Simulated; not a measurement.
# Screened interactions in SrMoO3 (Pm-3m), part 2 of 2

Aim: U, U′ and J for the Mo t2g shell of SrMoO3 (Pm-3m).

Non-magnetic LDA, then constrained RPA, plane waves, PAW.

So far. Step 3 (Constrained RPA: Mo t2g, bands v1 to c2, 6×6×6 mesh …): On the Mo t2g shell, screening brings the on-site interaction from 11.6 eV down to U = 2.95 eV.

## Step 4: Constrained RPA: Mo t2g + anion p, bands v10 to c2, 6×6×6 mesh, medium accuracy

Level of this step: constrained RPA on LDA, plane waves, PAW.

input.yaml

```yaml
crystal:
  lattice:
    - [-4.080579, 0.0, 0.0]
    - [0.0, 0.0, -4.080579]
    - [0.0, -4.080579, 0.0]
  atoms:
    - { symbol: Sr, position: [0.5, 0.5, 0.5] }
    - { symbol: Mo, position: [0.0, 0.0, 0.0] }
    - { symbol: O, position: [0.5, 0.0, 0.0] }
    - { symbol: O, position: [0.0, 0.5, 0.0] }
    - { symbol: O, position: [0.0, 0.0, 0.5] }
kpoints:
  mp_grid: { grid: [6, 6, 6] }
hamiltonian:
  xc: lda
scf:
  occupations: { method: gaussian, width: 0.08 }
  n_extra_bands: 19
  max_iter: 150
  lower_state_search: "off"
output:
  crpa:
    kmesh: [6, 6, 6]
    target_bands: [v10, c2]
    projections:
      - { species: Mo, l: d, shell: 4, orbitals: [dxz, dyz, dxy] }
      - { species: O, l: p, shell: 2 }
  local_orbitals:
    kmesh: [6, 6, 6]
    orbitals:
      - { species: Mo, l: d, shell: 4, orbitals: [dxz, dyz, dxy] }
      - { species: O, l: p, shell: 2 }
    window: { bands: [v10, c2] }
    seedname: lo
```

Started as:

```console
dft run input.yaml --threads 8 --pin off --max-ram 14745MiB --backend cpu --events-out ev --progress --plain --runs-dir out
```

Numbers of over 12 decimals in the logs are rounded to 6 here.

Log:

```text
[...]
Crystal: 5 atoms, lattice volume = 67.946 Å³
Basis set: ecut = 420 eV, 1357 PW (Γ)
Bands: 40, of which v1, the nominal top of the filled ones, is band 21 counted from 1 (20 counted from 0)
Symmetry: 48 space group operations
[...]
k-points: 20 of 216
[...]
SCF iter   1: F=—  HF=-9957.666289 eV  |F-HF|=—  |Δ(HF+E_count)|=         —  Δρ=1.58e-2  dr2=1.51e-1  ethr=1.77e-3  ⟨swp⟩=7.8  Hψ=4121  notcnv=0  defer=140
[...]
SCF iter   7: F=-9957.628104 eV  HF=-9957.628104 eV  |F-HF|=2.22e-9  |Δ(HF+E_count)|=   5.75e-7  Δρ=6.26e-6  dr2=2.13e-8  ethr=2.38e-10  ⟨swp⟩=10.6  Hψ=4622  notcnv=0
SCF 1 converged in 7 iterations: F = -9957.628104 eV  dr2 = 2.13e-8
[...]
cRPA screening: q 1/216
cRPA screening: q 2/216
cRPA screening: q 8/216 (q-point 3)
cRPA screening: q 14/216 (q-point 4)
cRPA screening: q 17/216 (q-point 8)
cRPA screening: q 23/216 (q-point 9)
cRPA screening: q 35/216 (q-point 10)
cRPA screening: q 47/216 (q-point 11)
cRPA screening: q 59/216 (q-point 12)
cRPA screening: q 65/216 (q-point 15)
[...]
cRPA screening: q 198/216 (q-point 89)
cRPA screening: q 204/216 (q-point 94)
cRPA screening: q 210/216 (q-point 95)
cRPA screening: q 216/216 (q-point 130)
SCF converged after 7 iterations
Free energy (F): -9957.628104 eV
[...]
Internal energy: -9957.611816 eV  (E = F + TS)
E sigma→0 (E₀):  -9957.619960 eV
Entropy (-TS):   -0.016288 eV (-3.258 meV/atom)
Fermi energy:    12.199073 eV
[...]
--- Band table (eV; the first three rows and the last of 20) ---
  k-point 0: bands = [... 17 lower, 8.4813, 8.4813, 8.4813, 10.2997, 10.2997, 10.2997, 13.4919, 13.4919, ... 15 higher]
  k-point 1: bands = [... 17 lower, 7.8065, 8.3576, 8.3576, 10.3397, 11.0154, 11.0154, 13.4954, 14.2492, ... 15 higher]
  k-point 2: bands = [... 17 lower, 7.4830, 8.2547, 8.2547, 10.4229, 12.1451, 12.1451, 13.5012, 15.1923, ... 15 higher]
  k-point 19: bands = [... 17 lower, 9.0162, 9.0162, 9.0162, 13.6252, 13.6252, 13.6252, 15.4820, 15.4820, ... 15 higher]
[...]
χ-basis size per q: N_G = 232..280
[...]
Each shell's averages of U are screened by what lies outside the whole window alone: parameters of one model of all the shells.
    Site 1, 4D, 3 of 5 d orbitals (Wannier functions 1, 2, 3; wannier90's mr 2, 3, 5):
      screened: U = 4.9475 eV, U' = 4.0554 eV, J = 0.4527 eV
      screened, to within: U = 6.9e-3 eV, U' = 6.9e-3 eV, J = 7.3e-4 eV
      bare: V = 14.4197 eV, V' = 13.2404 eV, J = 0.6079 eV
    Site 2, 2P, 3 of 3 p orbitals (Wannier functions 4, 5, 6; wannier90's mr 1, 2, 3):
      screened: U = 5.9397 eV, U' = 4.5901 eV, J = 0.6155 eV
      screened, to within: U = 1.2e-2 eV, U' = 1.2e-2 eV, J = 9.0e-4 eV
      bare: V = 17.8606 eV, V' = 16.0694 eV, J = 0.8112 eV
    Site 3, 2P, 3 of 3 p orbitals (Wannier functions 7, 8, 9; wannier90's mr 1, 2, 3):
      screened: U = 5.9397 eV, U' = 4.5901 eV, J = 0.6155 eV
      screened, to within: U = 1.2e-2 eV, U' = 1.2e-2 eV, J = 9.0e-4 eV
      bare: V = 17.8606 eV, V' = 16.0694 eV, J = 0.8112 eV
    Site 4, 2P, 3 of 3 p orbitals (Wannier functions 10, 11, 12; wannier90's mr 1, 2, 3):
      screened: U = 5.9397 eV, U' = 4.5901 eV, J = 0.6155 eV
      screened, to within: U = 1.2e-2 eV, U' = 1.2e-2 eV, J = 9.0e-4 eV
      bare: V = 17.8606 eV, V' = 16.0694 eV, J = 0.8112 eV
[...]
```

Elapsed: 7.5 min, on 8 threads of Arm Neoverse V2, shared host; peak memory 1.1 GiB; 58 min of CPU time.

This step gave:

```yaml
u: 4.948 eV
u_prime_inter_orbital: 4.055 eV
j: 0.4527 eV
bare_v: 14.42 eV
bare_j: 0.6079 eV
stated_bound_on_u: 0.006804 eV
u_over_bare_v: 0.3431
electrons_in_the_window: 20.00
head_of_the_constrained_inverse_dielectric_matrix: 0.2548
least_eigenvalue_of_the_projection_s_overlap: 0.5750
target_functions: 12
bands_in_the_sums: 46
r_m_s_miss_of_the_model_bands: 0.001517 eV
width_of_the_target_bands: 9.359 eV
weight_of_the_projected_orbitals_in_the_window: 0.9531
```

On the Mo t2g shell, screening brings the on-site interaction from 14.4 eV down to U = 4.95 eV.

Kanamori averages over each shell's functions. Crpa shells, by row:

```
site  element  shell  orbitals  U (eV)  U' (eV)  J (eV)  bare V (eV)  bare V' (eV)  bare J (eV)  bound on U (eV)
   2       Mo     4D         3   4.948    4.055  0.4527        14.42         13.24       0.6079         0.006804
   3        O     2P         3    5.94     4.59  0.6155        17.86         16.07       0.8112          0.01166
   4        O     2P         3    5.94     4.59  0.6155        17.86         16.07       0.8112          0.01166
   5        O     2P         3    5.94     4.59  0.6155        17.86         16.07       0.8112          0.01166
```

Density-density elements U_iijj, eV. U matrix, by row:

```
orbital  Mo2 dxz  Mo2 dyz  Mo2 dxy  O3 pz  O3 px  O3 py  O4 pz  O4 px  O4 py  O5 pz  O5 px  O5 py
Mo2 dxz    4.948    4.055    4.055  2.001  2.315  1.943  2.315  2.001  1.943  1.756  1.756  2.006
Mo2 dyz    4.055    4.948    4.055  1.756  2.006  1.756  2.315  1.943  2.001  2.001  1.943  2.315
Mo2 dxy    4.055    4.055    4.948  1.943  2.315  2.001  2.006  1.756  1.756  1.943  2.001  2.315
  O3 pz    2.001    1.756    1.943  6.204  4.467  4.837  1.366   1.42  1.325  1.265  1.325  1.303
  O3 px    2.315    2.006    2.315  4.467  5.411  4.467  1.387  1.366  1.303  1.303  1.366  1.387
  O3 py    1.943    1.756    2.001  4.837  4.467  6.204  1.303  1.325  1.265  1.325   1.42  1.366
  O4 pz    2.315    2.315    2.006  1.366  1.387  1.303  5.411  4.467  4.467  1.366  1.303  1.387
  O4 px    2.001    1.943    1.756   1.42  1.366  1.325  4.467  6.204  4.837  1.325  1.265  1.303
  O4 py    1.943    2.001    1.756  1.325  1.303  1.265  4.467  4.837  6.204   1.42  1.325  1.366
  O5 pz    1.756    2.001    1.943  1.265  1.303  1.325  1.366  1.325   1.42  6.204  4.837  4.467
  O5 px    1.756    1.943    2.001  1.325  1.366   1.42  1.303  1.265  1.325  4.837  6.204  4.467
  O5 py    2.006    2.315    2.315  1.303  1.387  1.366  1.387  1.303  1.366  4.467  4.467  5.411
```

Exchange elements U_ijji, eV. J matrix, by row:

```
orbital  Mo2 dxz  Mo2 dyz  Mo2 dxy  O3 pz  O3 px  O3 py  O4 pz  O4 px  O4 py  O5 pz  O5 px  O5 py
Mo2 dxz        -    0.453    0.453  0.051    0.1   0.01    0.1  0.051   0.01  0.008  0.008  0.041
Mo2 dyz    0.453        -    0.453  0.008  0.041  0.008    0.1   0.01  0.051  0.051   0.01    0.1
Mo2 dxy    0.453    0.453        -   0.01    0.1  0.051  0.041  0.008  0.008   0.01  0.051    0.1
  O3 pz    0.051    0.008     0.01      -   0.58  0.686  0.005   0.01  0.003  0.001  0.003  0.001
  O3 px      0.1    0.041      0.1   0.58      -   0.58  0.008  0.005  0.001  0.001  0.005  0.008
  O3 py     0.01    0.008    0.051  0.686   0.58      -  0.001  0.003  0.001  0.003   0.01  0.005
  O4 pz      0.1      0.1    0.041  0.005  0.008  0.001      -   0.58   0.58  0.005  0.001  0.008
  O4 px    0.051     0.01    0.008   0.01  0.005  0.003   0.58      -  0.686  0.003  0.001  0.001
  O4 py     0.01    0.051    0.008  0.003  0.001  0.001   0.58  0.686      -   0.01  0.003  0.005
  O5 pz    0.008    0.051     0.01  0.001  0.001  0.003  0.005  0.003   0.01      -  0.686   0.58
  O5 px    0.008     0.01    0.051  0.003  0.005   0.01  0.001  0.001  0.003  0.686      -   0.58
  O5 py    0.041      0.1      0.1  0.001  0.008  0.005  0.008  0.001  0.005   0.58   0.58      -
```

Projected local orbitals of the target window. The electronic bands at the labelled points (eV, zero at the Fermi level; # counts the bands kept):

```
    point     #7     #8     #9    #10    #11    #12
        Γ  -3.72  -3.72  -3.72  -1.90  -1.90  -1.90
  halfway  -4.56  -3.90  -3.90  -1.82  -0.60  -0.60
        X  -4.86  -3.98  -3.98  -1.73   0.48   0.48
  halfway  -4.59  -4.54  -3.76  -0.52   0.49   0.69
        M  -4.64  -4.64  -3.25   0.50   0.50   1.20
  halfway  -4.50  -4.38  -3.86  -0.65  -0.48  -0.11
        Γ  -3.72  -3.72  -3.72  -1.90  -1.90  -1.90
  halfway  -4.06  -4.06  -3.72  -0.07   0.03   0.03
        R  -3.18  -3.18  -3.18   1.43   1.43   1.43
  halfway  -4.05  -3.91  -3.64   0.09   0.75   0.81
        X  -4.86  -3.98  -3.98  -1.73   0.48   0.48
jump to R  -3.18  -3.18  -3.18   1.43   1.43   1.43
  halfway  -3.78  -3.78  -3.22   0.87   0.87   1.31
        M  -4.64  -4.64  -3.25   0.50   0.50   1.20
```

The same for Kohn-Sham, solved directly:

```
point     #7     #8     #9    #10    #11    #12
    Γ  -3.72  -3.72  -3.72  -1.90  -1.90  -1.90
    X  -4.86  -3.98  -3.98  -1.73   0.48   0.48
    M  -4.64  -4.64  -3.25   0.50   0.50   1.20
    Γ  -3.72  -3.72  -3.72  -1.90  -1.90  -1.90
    R  -3.18  -3.18  -3.18   1.43   1.43   1.43
    X  -4.86  -3.98  -3.98  -1.73   0.48   0.48
    R  -3.18  -3.18  -3.18   1.43   1.43   1.43
    M  -4.64  -4.64  -3.25   0.50   0.50   1.20
```

Onsite levels, by row:

```
orbital  level less Fermi level (eV)
Mo2 dxz                        -1.61
Mo2 dyz                        -1.61
Mo2 dxy                        -1.61
  O3 pz                       -4.317
  O3 px                       -6.418
  O3 py                       -4.317
  O4 pz                       -6.418
  O4 px                       -4.317
  O4 py                       -4.317
  O5 pz                       -4.317
  O5 px                       -4.317
  O5 py                       -6.418
```

Largest distinct elements between sites. Hoppings, by row:

```
   from       to     cell  distance (Å)   t (eV)
  O3 pz  Mo2 dxz    1 0 0          2.04   -1.411
  O5 py    O5 py    0 0 1         4.081   0.7714
  O4 py    O4 py    0 1 0         4.081  -0.2349
  O3 py    O5 py   0 0 -1         2.885   0.1761
  O4 py    O5 pz   0 1 -1         2.885  -0.1674
  O4 py    O3 py    0 1 0         2.885  -0.0762
  O4 pz    O4 pz    0 2 0         8.161   0.0531
  O3 pz    O3 pz  0 -1 -1         5.771   0.0512
  O4 px    O4 px    1 0 0         4.081   0.0461
  O3 pz    O3 py  0 -1 -1         5.771   0.0439
Mo2 dxy  Mo2 dxy   -1 0 0         4.081   -0.041
  O4 pz    O3 px   -1 0 0         2.885  -0.0328
```

## Step 5: The windows together

Times are wall times on 8 threads of Arm Neoverse V2, shared host, good to a factor of about two.

```
          target   bands  functions  width (eV)  bare V (eV)  U (eV)  U′ (eV)  J (eV)   U/V     time
          Mo t2g   v1–c2          3        3.33        11.63    2.95     2.34    0.29  0.25     74 s
Mo t2g + anion p  v10–c2         12        9.36        14.42    4.95     4.06    0.45  0.34  7.5 min
```

## Step 6: Summary of results

| Property | Result |
| --- | --- |
| Mo t2g | U 2.95 eV, U′ 2.34 eV, J 0.29 eV, bare V 11.6 eV |
| Mo t2g + anion p | U 4.95 eV, U′ 4.06 eV, J 0.45 eV, bare V 14.4 eV |
| method | constrained RPA on non-magnetic LDA, 6×6×6 mesh, static; search for lower states off |

For Mo t2g, screening cuts the on-site interaction from 11.63 eV to 2.95 eV (25 %), while J goes only from 0.41 eV to 0.29 eV: the monopole is screened far more than the multipoles. U − 2J differs from U′ by +0.03 eV, so the Kanamori relation holds well. U is 0.89 times the width of the target bands. With the window Mo t2g + anion p U becomes 4.95 eV and the bare V 14.42 eV, so U/V goes from 0.25 to 0.34. The parent state is non-magnetic and the interaction static (zero frequency); U depends on the window and the orbitals, so it belongs to this model alone. The bands cross the Fermi level under this constraint, which need not be the crystal's state: magnetic order, correlation or a lattice distortion may open a gap. A window that holds the anion p bands defines a model with explicit ligands; its U belongs to that model and is not the U of DFT+U.

[Paths, hosts, dates, memory and timing lines, banners, echoed tables and standing remarks are left out of the program output.]

[Logs are printed without paths, hosts, clocks, repeated set-up lines and the standing remarks that a program may print on its own settings, such as how far it seeks lower states.]

[Runs of the session that timed out or met a known fault of the program may be left out.]

[Hosts, paths, dates, database ids (printed as entryN), source tags and the programs' standing remarks are cut or masked in the printed files.]
